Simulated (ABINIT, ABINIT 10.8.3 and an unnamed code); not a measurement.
**Excitons of AlP (F-43m): kernels and approximations**

Aim: the absorption spectrum of AlP (F-43m) with electron-hole interaction, and what each part of the kernel does.

Main program and level: ABINIT 10.8.3 and the unnamed code; PBE and many-body steps on it, plane waves.

Report form: the programs' logs are mostly left out.

## 1. The structure

Symmetry: F-43m, No. 216, cubic system. The conventional cell has a = 5.473 Å, b = 5.473 Å, c = 5.473 Å, α = 90.00°, β = 90.00°, γ = 90.00°. Nearest to Al lie 4 P at 2.37 Å. P has 4 Al at 2.37 Å nearest. Farther neighbours are not listed.

The cell and positions are those that the Materials Project relaxed with its own functionals (PBE, PBE+U or r2SCAN), kept fixed.

## 2. Empty states on the mesh, 6×6×6 mesh, 236 bands

This step: ABINIT 10.8.3; DFT, PBE, plane waves, norm-conserving pseudopotentials.

The sums over transitions need many empty states on a uniform mesh; this step solves for them.

run.abi

```
acell 3*1.0 Angstrom
rprim 
  -0.000000000000 2.736483713000 2.736483713000
  2.736483713000 -0.000000000000 2.736483713000
  2.736483713000 2.736483713000 -0.000000000000
ntypat 2
znucl 13 15
natom 2
typat 1 2
xred 
  0.000000000000 0.000000000000 0.000000000000
  0.750000000000 0.750000000000 0.750000000000
pp_dirpath "pseudos"
pseudos "Al.upf, P.upf"
ecut 18
ngkpt 6 6 6
nshiftk 1
shiftk 0 0 0
kptopt 1
chksymbreak 0
irdden 1
istwfk *1
nband 236
prtvol 0
optdriver 6
gwr_task "HDIAGO"
paral_kgb 0
occopt 1
indata_prefix "in"
outdata_prefix "out"
tmpdata_prefix "tmp"
```

Launch:

```sh
> OMP_NUM_THREADS=1 mpirun -n 4 abinit run.abi > log
```

This step gave:

```
gap                                                           : 1.587 eV
k of the valence top                                          : 0, 0, 0
k of the conduction bottom                                    : 0.5, 0.5, 0
least direct gap                                              : 3.223 eV
k points computed                                             : 16
lowest point of the top converged band, above the valence top : 166.8560 eV
```

On this mesh the gap is 1.587 eV.

The density comes from a self-consistent run that is not shown.

## 3. Screening, 6×6×6 mesh, 228 bands, screening to 239.5 eV

The RPA dielectric matrix is built and inverted for each q.

This step: RPA screening on PBE, plane waves, norm-conserving pseudopotentials.

Changes to run.abi since step 2:

```diff
@@ -20,10 +20,11 @@
 chksymbreak 0
-irdden 1
 istwfk *1
-nband 236
-prtvol 0
-optdriver 6
-gwr_task "HDIAGO"
-paral_kgb 0
 occopt 1
+irdwfk 1
+optdriver 3
+nband 228
+ecuteps 8.8
+inclvkb 2
+awtr 1
+symchi 1
 indata_prefix "in"
```

Numbers from this step:

- ε∞ with local fields, on this mesh, along the program's q direction: 8.330
- the same without local fields: 9.586
- plasma frequency: 16.41 eV
- plane waves in the screening matrix: 331

Local fields lower ε∞ by 13 %.

## 4. Self-energy, 6×6×6 mesh, 228 bands, screening to 239.5 eV

The self-energy is evaluated for the states that the input lists, and the levels follow from it, in one-shot runs by the linearised quasiparticle equation.

This step: G0W0 on PBE, plane waves, norm-conserving pseudopotentials.

Changes to run.abi since step 3:

```diff
@@ -23,8 +23,17 @@
 irdwfk 1
-optdriver 3
+optdriver 4
 nband 228
+gwcalctyp 0
+ecutsigx 18
+symsigma 1
+nkptgw 2
+kptgw 
+  0.0000000000 0.0000000000 0.0000000000
+  0.5000000000 0.5000000000 0.0000000000
+bdgw 
+  2 8
+  3 6
 ecuteps 8.8
-inclvkb 2
-awtr 1
-symchi 1
+irdscr 1
+ppmodel 1
 indata_prefix "in"
```

Numbers from this step:

```yaml
g0w0_gap_on_the_points_computed: 2.412 eV
starting_gap_on_the_mesh: 1.587 eV
k_of_the_valence_top: 0, 0, 0
k_of_the_conduction_bottom: 0.5, 0.5, 0
least_direct_g0w0_gap_on_the_computed_points: 4.132 eV
```

The gap on the mesh goes from 1.59 eV to 2.41 eV, a correction of +0.82 eV.

The gap opens by 0.825 eV; the next steps shift the empty bands rigidly by 0.825 eV. The least direct G0W0 gap is 4.132 eV, so this shift leaves the direct transitions −0.08 eV off.

## 5. Excitons

Light makes an electron and a hole together. The Bethe-Salpeter equation adds their screened attraction and their exchange, in a window of bands around the gap.

This step: Bethe-Salpeter equation on PBE with a scissors shift, plane waves, norm-conserving pseudopotentials.

Changes to run.abi since step 4:

```diff
@@ -23,17 +23,17 @@
 irdwfk 1
-optdriver 4
-nband 228
-gwcalctyp 0
-ecutsigx 18
-symsigma 1
-nkptgw 2
-kptgw 
-  0.0000000000 0.0000000000 0.0000000000
-  0.5000000000 0.5000000000 0.0000000000
-bdgw 
-  2 8
-  3 6
-ecuteps 8.8
+optdriver 99
+bs_calctype 1
+mbpt_sciss 0.825 eV
+bs_loband 2
+nband 7
+bs_exchange_term 1
+bs_coulomb_term 11
+bs_coupling 0
+bs_algorithm 1
+bs_freq_mesh 0 10 0.1 eV
+zcut 0.15 eV
+ecuteps 4
+ecutwfn 12
+inclvkb 2
 irdscr 1
-ppmodel 1
 indata_prefix "in"
```

This step gave:

- direct gap of the transition levels: 4.048 eV
- transitions in the window: 1944
- first strong exciton (over a fiftieth of the strongest listed): 3.806 eV
- lowest state: 3.806 eV
- binding of the lowest state below the direct gap: 0.2419 eV
- Coulomb term of one mesh cell: 0.2373 eV

The binding is 1.0 times the screened Coulomb term of one mesh cell (0.24 eV), so it is not shown settled.

The lowest state lies at 3.806 eV, 0.242 eV under the direct gap.

Lines within 3 meV are set at the lowest of them, and the highest group, which the list may cut short, is left out. Lines of the exciton spectrum (strongest = 100):

```tsv
position (eV)	lines merged	oscillator strength, relative
3.806	3	50
4.087	1	71
4.094	2	100
4.104	3	1.4
4.130	2	12
4.192	2	47
4.213	1	20
```

Mean over the three Cartesian directions of q; broadening 0.15 eV; transition window only. Limits: finite bands, cutoff and mesh; exciton not shown settled in the k mesh. Table of ε₂ by photon energy; read off at these points:

```tsv
photon energy (eV)	BSE	no electron-hole interaction	Kohn-Sham, no shift
0.00	0	0	0
0.30	0.0296	0.0217	0.0369
0.50	0.0501	0.0366	0.0626
0.80	0.0833	0.0604	0.105
1.10	0.121	0.0870	0.155
1.40	0.167	0.118	0.216
1.60	0.205	0.142	0.268
1.90	0.276	0.185	0.372
2.20	0.374	0.241	0.528
2.40	0.466	0.289	0.686
2.70	0.670	0.386	1.10
3.00	1.04	0.533	2.23
3.20	1.50	0.682	4.53
3.50	3.23	1.07	12.0
3.80	11.2	2.08	17.7
4.10	28.5	5.34	22.6
4.30	22.7	10.7	25.4
4.60	21.2	17.5	35.3
4.90	26.5	21.7	11.0
5.00	28.1	23.4	8.95
5.10	26.1	24.8	8.37
5.40	7.85	38.0	9.74
5.70	5.83	11.6	9.35
5.90	6.37	8.33	6.49
6.20	6.96	9.74	7.07
6.50	4.78	9.95	7.63
6.80	5.14	6.73	6.50
7.00	5.55	6.91	10.1
7.30	5.04	7.74	6.13
7.60	7.55	6.31	2.71
7.80	8.42	9.72	2.43
8.10	4.41	6.55	1.72
8.40	2.64	2.91	1.36
8.60	2.47	2.37	1.01
8.90	2.30	1.80	0.849
9.20	1.72	1.40	0.639
9.50	1.36	0.895	0.415
9.70	1.30	0.858	0.428
10.00	0.774	0.655	0.717
```

## 6. Triplet (no exchange term)

Changes to run.abi since step 5:

```diff
@@ -28,3 +28,3 @@
 nband 7
-bs_exchange_term 1
+bs_exchange_term 0
 bs_coulomb_term 11
@@ -32,3 +32,3 @@
 bs_algorithm 1
-bs_freq_mesh 0 10 0.1 eV
+bs_freq_mesh 0 8 0.05 eV
 zcut 0.15 eV
```

The lowest triplet lies at 3.793 eV; without spin-orbit coupling triplets are dark, so no spectrum is read.

## 7. Beyond Tamm-Dancoff

Changes to run.abi since step 6:

```diff
@@ -26,7 +26,7 @@
 mbpt_sciss 0.825 eV
-bs_loband 2
-nband 7
-bs_exchange_term 0
+bs_loband 3
+nband 6
+bs_exchange_term 1
 bs_coulomb_term 11
-bs_coupling 0
+bs_coupling 1
 bs_algorithm 1
```

Numbers from this step:

```yaml
direct_gap_of_the_transition_levels: 4.048 eV
transitions_in_the_window: 864
lowest_state: 3.81 eV
binding_of_the_lowest_state_below_the_direct_gap: 0.2375 eV
coulomb_term_of_one_mesh_cell: 0.2373 eV
```

The binding is 1.0 times the screened Coulomb term of one mesh cell (0.24 eV), so it is not shown settled.

The lowest state lies at 3.810 eV, 0.238 eV under the direct gap.

## 8. RPA with local fields (no direct term)

Changes to run.abi since step 7:

```diff
@@ -26,9 +26,9 @@
 mbpt_sciss 0.825 eV
-bs_loband 3
-nband 6
+bs_loband 2
+nband 7
 bs_exchange_term 1
-bs_coulomb_term 11
-bs_coupling 1
-bs_algorithm 1
-bs_freq_mesh 0 8 0.05 eV
+bs_coulomb_term 0
+bs_coupling 0
+bs_algorithm 2
+bs_freq_mesh 0 10 0.1 eV
 zcut 0.15 eV
@@ -38,2 +38,4 @@
 irdscr 1
+bs_haydock_niter 300
+bs_haydock_tol -0.02 0
 indata_prefix "in"
```

Numbers from this step:

```yaml
direct_gap_of_the_transition_levels: 4.048 eV
transitions_in_the_window: 1944
```

## 9. Dielectric constant by perturbation theory

This step: unnamed code; DFT, PBE, linear response to an electric field, plane waves, PAW.

The response to a uniform field gives ε∞, a yardstick for the screening that GW builds on its mesh.

input.yaml

```yaml
crystal:
  lattice:
    - [0.0, 2.736483713, 2.736483713]
    - [2.736483713, 0.0, 2.736483713]
    - [2.736483713, 2.736483713, 0.0]
  atoms:
    - { symbol: Al, position: [0.0, 0.0, 0.0] }
    - { symbol: P, position: [0.75, 0.75, 0.75] }
kpoints:
  mp_grid: { grid: [8, 8, 8] }
hamiltonian:
  xc: pbe
scf:
  occupations: { method: fixed }
dielectric: {}
```

Launch:

```sh
> dft run input.yaml --threads 4 --pin off --max-ram 14745MiB --backend cpu --events-out ev --progress --plain --runs-dir out
```

It took 5.7 s on 4 threads; peak memory 0.47 GiB; 17 s of CPU time.

The field response gives a mean ε∞ of 8.09, which the model screening below takes as its input.

## 10. Model screening

This step: ABINIT 10.8.3; Bethe-Salpeter equation on PBE with a scissors shift, plane waves, norm-conserving pseudopotentials.

Changes to run.abi since step 8:

```diff
@@ -29,3 +29,3 @@
 bs_exchange_term 1
-bs_coulomb_term 0
+bs_coulomb_term 21
 bs_coupling 0
@@ -37,3 +37,4 @@
 inclvkb 2
-irdscr 1
+mdf_epsinf 8.09
+irdden 1
 bs_haydock_niter 300
```

Launch:

```sh
> OMP_NUM_THREADS=1 mpirun -n 4 abinit run.abi > log
```

This step gave:

- direct gap of the transition levels: 4.048 eV
- transitions in the window: 1944
- Coulomb term of one mesh cell: 0.2444 eV

## 11. Empty states on the mesh, 8×8×8 mesh, 18 bands

This step: DFT, PBE, plane waves, norm-conserving pseudopotentials.

run.abi

```
acell 3*1.0 Angstrom
rprim 
  -0.000000000000 2.736483713000 2.736483713000
  2.736483713000 -0.000000000000 2.736483713000
  2.736483713000 2.736483713000 -0.000000000000
ntypat 2
znucl 13 15
natom 2
typat 1 2
xred 
  0.000000000000 0.000000000000 0.000000000000
  0.750000000000 0.750000000000 0.750000000000
pp_dirpath "pseudos"
pseudos "Al.upf, P.upf"
ecut 18
ngkpt 8 8 8
nshiftk 1
shiftk 0.11 0.21 0.31
kptopt 3
chksymbreak 0
iscf -2
irdden 1
istwfk *1
nband 18
nbdbuf 4
tolwfr 1e-09
nstep 60
prtvol 0
indata_prefix "in"
outdata_prefix "out"
tmpdata_prefix "tmp"
```

Numbers from this step:

```
gap                                                           : 1.628 eV
k of the valence top                                          : 0.0138, 0.0263, 0.0388
k of the conduction bottom                                    : 0.0138, -0.4737, -0.4612
least direct gap                                              : 3.318 eV
k points computed                                             : 512
lowest point of the top converged band, above the valence top : 12.36 eV
```

On this mesh the gap is 1.628 eV.

## 12. Denser, shifted k mesh (8×8×8)

This step: Bethe-Salpeter equation on PBE with a scissors shift, plane waves, norm-conserving pseudopotentials.

Changes to run.abi since step 11:

```diff
@@ -20,10 +20,23 @@
 chksymbreak 0
-iscf -2
+istwfk *1
+occopt 1
+irdwfk 1
+optdriver 99
+bs_calctype 1
+mbpt_sciss 0.825 eV
+bs_loband 2
+nband 8
+bs_exchange_term 1
+bs_coulomb_term 21
+bs_coupling 0
+bs_algorithm 2
+bs_freq_mesh 0 10 0.1 eV
+zcut 0.15 eV
+ecuteps 3
+ecutwfn 12
+inclvkb 2
+mdf_epsinf 8.09
 irdden 1
-istwfk *1
-nband 18
-nbdbuf 4
-tolwfr 1e-09
-nstep 60
-prtvol 0
+bs_haydock_niter 300
+bs_haydock_tol -0.02 0
 indata_prefix "in"
```

This step gave:

- direct gap of the transition levels: 4.143 eV
- transitions in the window: 6144
- Coulomb term of one mesh cell: 0.1833 eV

Mean over the three Cartesian directions of q; broadening 0.15 eV; transition window only. Limits: finite bands, cutoff and mesh; exciton not shown settled in the k mesh. Table of ε₂ by photon energy; read off at these points:

```tsv
photon energy (eV)	BSE	no electron-hole interaction	Kohn-Sham, no shift
0.000	0	0	0
0.250	0.0213	0.0155	0.0256
0.500	0.0432	0.0313	0.0521
0.750	0.0667	0.0481	0.0808
1.000	0.0925	0.0661	0.113
1.250	0.122	0.0862	0.15
1.500	0.156	0.109	0.195
1.750	0.199	0.136	0.251
2.000	0.251	0.167	0.324
2.250	0.320	0.206	0.426
2.500	0.412	0.256	0.573
2.750	0.545	0.321	0.815
3.000	0.745	0.410	1.26
3.250	1.09	0.540	2.48
3.500	1.74	0.741	5.51
3.750	3.50	1.11	11.8
4.000	9.06	1.95	15.4
4.250	22.9	4.29	24.5
4.400	25.5	7.57	30.2
4.500	24.9	10.4	30.0
4.750	29.0	14.1	17.7
4.800	29.9	14.9	16.1
5.000	24.9	21.7	13.7
5.250	13.6	30.0	13.8
5.300	12.1	30.6	13.9
5.500	9.51	20.6	15.1
5.750	8.93	14.4	13.7
6.000	9.62	13.6	10.1
6.250	9.89	14.7	9.21
6.500	7.59	14.7	7.94
6.750	6.31	11.1	6.14
7.000	5.88	9.46	5.07
7.250	5.15	8.38	4.20
7.500	4.24	6.67	3.45
7.750	3.85	5.29	2.70
8.000	3.30	4.50	2.42
8.250	2.98	3.67	2.37
8.500	2.47	2.93	2.23
8.750	2.42	2.44	1.94
9.000	2.45	2.39	1.70
9.250	2.30	2.29	1.46
9.500	2.09	2.02	1.15
9.750	1.85	1.78	1.08
10.000	1.61	1.54	0.950
```

## 13. Empty states on the mesh, 10×10×10 mesh, 18 bands

This step: DFT, PBE, plane waves, norm-conserving pseudopotentials.

run.abi

```
acell 3*1.0 Angstrom
rprim 
  -0.000000000000 2.736483713000 2.736483713000
  2.736483713000 -0.000000000000 2.736483713000
  2.736483713000 2.736483713000 -0.000000000000
ntypat 2
znucl 13 15
natom 2
typat 1 2
xred 
  0.000000000000 0.000000000000 0.000000000000
  0.750000000000 0.750000000000 0.750000000000
pp_dirpath "pseudos"
pseudos "Al.upf, P.upf"
ecut 18
ngkpt 10 10 10
nshiftk 1
shiftk 0.11 0.21 0.31
kptopt 3
chksymbreak 0
iscf -2
irdden 1
istwfk *1
nband 18
nbdbuf 4
tolwfr 1e-09
nstep 60
prtvol 0
indata_prefix "in"
outdata_prefix "out"
tmpdata_prefix "tmp"
```

This step gave:

```
gap                                                           : 1.614 eV
k of the valence top                                          : 0.011, 0.021, 0.031
k of the conduction bottom                                    : 0.011, -0.479, -0.469
least direct gap                                              : 3.285 eV
k points computed                                             : 1000
lowest point of the top converged band, above the valence top : 12.32 eV
```

On this mesh the gap is 1.614 eV.

## 14. Denser, shifted k mesh (10×10×10)

This step: Bethe-Salpeter equation on PBE with a scissors shift, plane waves, norm-conserving pseudopotentials.

Changes to run.abi since step 13:

```diff
@@ -20,10 +20,23 @@
 chksymbreak 0
-iscf -2
+istwfk *1
+occopt 1
+irdwfk 1
+optdriver 99
+bs_calctype 1
+mbpt_sciss 0.825 eV
+bs_loband 3
+nband 7
+bs_exchange_term 1
+bs_coulomb_term 21
+bs_coupling 0
+bs_algorithm 2
+bs_freq_mesh 0 10 0.1 eV
+zcut 0.15 eV
+ecuteps 3
+ecutwfn 12
+inclvkb 2
+mdf_epsinf 8.09
 irdden 1
-istwfk *1
-nband 18
-nbdbuf 4
-tolwfr 1e-09
-nstep 60
-prtvol 0
+bs_haydock_niter 300
+bs_haydock_tol -0.02 0
 indata_prefix "in"
```

This step gave:

- direct gap of the transition levels: 4.109 eV
- transitions in the window: 6000
- Coulomb term of one mesh cell: 0.1466 eV

Mean over the three Cartesian directions of q; broadening 0.15 eV; transition window only. Limits: finite bands, cutoff and mesh; exciton not shown settled in the k mesh. Table of ε₂ by photon energy; read off at these points:

```tsv
photon energy (eV)	BSE	no electron-hole interaction	Kohn-Sham, no shift
0.00	0	0	0
0.50	0.0410	0.0299	0.0496
1.00	0.0876	0.0631	0.107
1.50	0.148	0.104	0.185
2.00	0.236	0.159	0.307
2.50	0.385	0.243	0.539
3.00	0.685	0.388	1.16
3.50	1.53	0.694	4.89
4.00	6.86	1.74	15.9
4.40	24.9	6.72	26.8
4.50	25.9	8.97	26.5
4.70	29.2	12.5	21.4
5.00	22.9	21.7	16.3
5.30	14.2	26.8	14.0
5.50	11.1	22.1	15.5
6.00	9.39	14.6	9.01
6.50	7.25	13.9	6.03
7.00	5.30	7.79	3.92
7.50	3.90	5.22	2.84
8.00	2.74	3.31	2.07
8.50	2.07	2.55	1.21
9.00	1.31	1.68	0.706
9.50	0.874	1.03	0.576
10.00	0.64	0.638	0.396
```

## 15. Negative scissors

Changes to run.abi since step 14:

```diff
@@ -15,6 +15,6 @@
 ecut 18
-ngkpt 10 10 10
+ngkpt 6 6 6
 nshiftk 1
-shiftk 0.11 0.21 0.31
-kptopt 3
+shiftk 0 0 0
+kptopt 1
 chksymbreak 0
@@ -25,18 +25,15 @@
 bs_calctype 1
-mbpt_sciss 0.825 eV
+mbpt_sciss -3.0 eV
 bs_loband 3
-nband 7
+nband 6
 bs_exchange_term 1
-bs_coulomb_term 21
+bs_coulomb_term 11
 bs_coupling 0
-bs_algorithm 2
-bs_freq_mesh 0 10 0.1 eV
+bs_algorithm 1
+bs_freq_mesh 0 3 0.05 eV
 zcut 0.15 eV
-ecuteps 3
+ecuteps 4
 ecutwfn 12
 inclvkb 2
-mdf_epsinf 8.09
-irdden 1
-bs_haydock_niter 300
-bs_haydock_tol -0.02 0
+irdscr 1
 indata_prefix "in"
```

The run ended normally, though the input holds a fault or crude settings.

The fault put into this input: negative scissors.

## 16. The runs together

```tsv
run	mesh	transitions	broadening (eV)	direct gap (eV)	lowest state (eV)	binding (eV)	mesh cell's term (eV)	tallest peak (eV)	height
excitons	6×6×6	1944	0.15	4.048	3.806	0.242	0.237	4.10	28.5
triplet (no exchange term)	6×6×6	1944	0.15	4.048	3.793	0.255	0.237	-	-
beyond Tamm-Dancoff	6×6×6	864	0.15	4.048	3.810	0.238	0.237	4.15	27.5
RPA with local fields (no direct term)	6×6×6	1944	0.15	4.048	-	-	-	5.40	34.3
model screening	6×6×6	1944	0.15	4.048	-	-	0.244	5.00	29.6
denser, shifted k mesh (8×8×8)	8×8×8	6144	0.15	4.143	-	-	0.183	4.80	29.9
denser, shifted k mesh (10×10×10)	10×10×10	6000	0.15	4.109	-	-	0.147	4.70	29.2
```

## 17. Summary of results

```json
{
 "excitons": "lowest state 3.806 eV (not settled in the k mesh)",
 "triplet (no exchange term)": "lowest state 3.793 eV (not settled in the k mesh)",
 "beyond Tamm-Dancoff": "lowest state 3.810 eV (not settled in the k mesh)",
 "RPA with local fields (no direct term)": "tallest peak 5.4 eV",
 "model screening": "tallest peak 5.0 eV",
 "denser, shifted k mesh (8×8×8)": "tallest peak 4.8 eV",
 "denser, shifted k mesh (10×10×10)": "tallest peak 4.7 eV"
}
```

**Reading.** On the 6×6×6 mesh the lowest exciton lies at 3.806 eV, 0.242 eV below the direct gap; one cell of the mesh carries a screened Coulomb term of 0.24 eV, so this binding is not shown settled. Triplet (no exchange term), against «excitons (6×6×6)»: the lowest state moves by −0.013 eV (keys changed: bs_exchange_term and bs_freq_mesh). Triplets are dark. Beyond Tamm-Dancoff, against «excitons (6×6×6)»: the lowest state stays within 0.01 eV (keys changed: bs_loband, nband, bs_coupling and bs_freq_mesh). RPA with local fields (no direct term), against «excitons (6×6×6)»: the tallest peak goes from 4.10 eV to 5.40 eV (keys changed: bs_coulomb_term, bs_algorithm, bs_haydock_niter and bs_haydock_tol). Model screening, against «excitons (6×6×6)»: the tallest peak goes from 4.10 eV to 5.00 eV (keys changed: bs_coulomb_term, bs_algorithm, irdscr, mdf_epsinf, irdden, bs_haydock_niter and bs_haydock_tol). Denser, shifted k mesh (8×8×8), against «model screening (6×6×6)»: the tallest peak goes from 5.00 eV to 4.80 eV (keys changed: ngkpt, shiftk, kptopt, nband, ecuteps and the band window). Denser, shifted k mesh (10×10×10), against «denser, shifted k mesh (8×8×8)»: the tallest peak goes from 4.80 eV to 4.70 eV (keys changed: ngkpt, bs_loband, nband and the band window). For «beyond Tamm-Dancoff» the program prints the energy to 0.01 eV alone, so further digits and smaller shifts mean nothing. A rigid shift treats all transitions alike. In the G0W0 table the openings from the upper filled bands to the empty bands at the same k run from +0.91 to +1.03 eV (median +0.98), where the shift is +0.82 eV, so peaks stand off by such differences. Lines within a few meV of each other can be one level split by numerical noise, or distinct levels. Screening is static and electronic alone, and only transitions inside the band window count.

[Paths, hosts, dates, memory and timing lines, banners, echoed tables and standing remarks are left out of the program output.]

[Logs are printed without paths, hosts, clocks, repeated set-up lines and the standing remarks that a program may print on its own settings, such as how far it seeks lower states.]

[Runs of the session that timed out or met a known fault of the program may be left out.]

[Hosts, paths, dates, database ids (printed as entryN), source tags and the programs' standing remarks are cut or masked in the printed files.]

[G0W0 gaps are taken among the corrected bands and points alone; a level outside them can change the order at an edge.]

[Where the unnamed code stands beside ABINIT at settings called matched, ABINIT's density can come from a denser mesh and the files from another edition; pairs whose starting gaps differed by over 0.03 eV were left out, so agreement reads better than it is.]
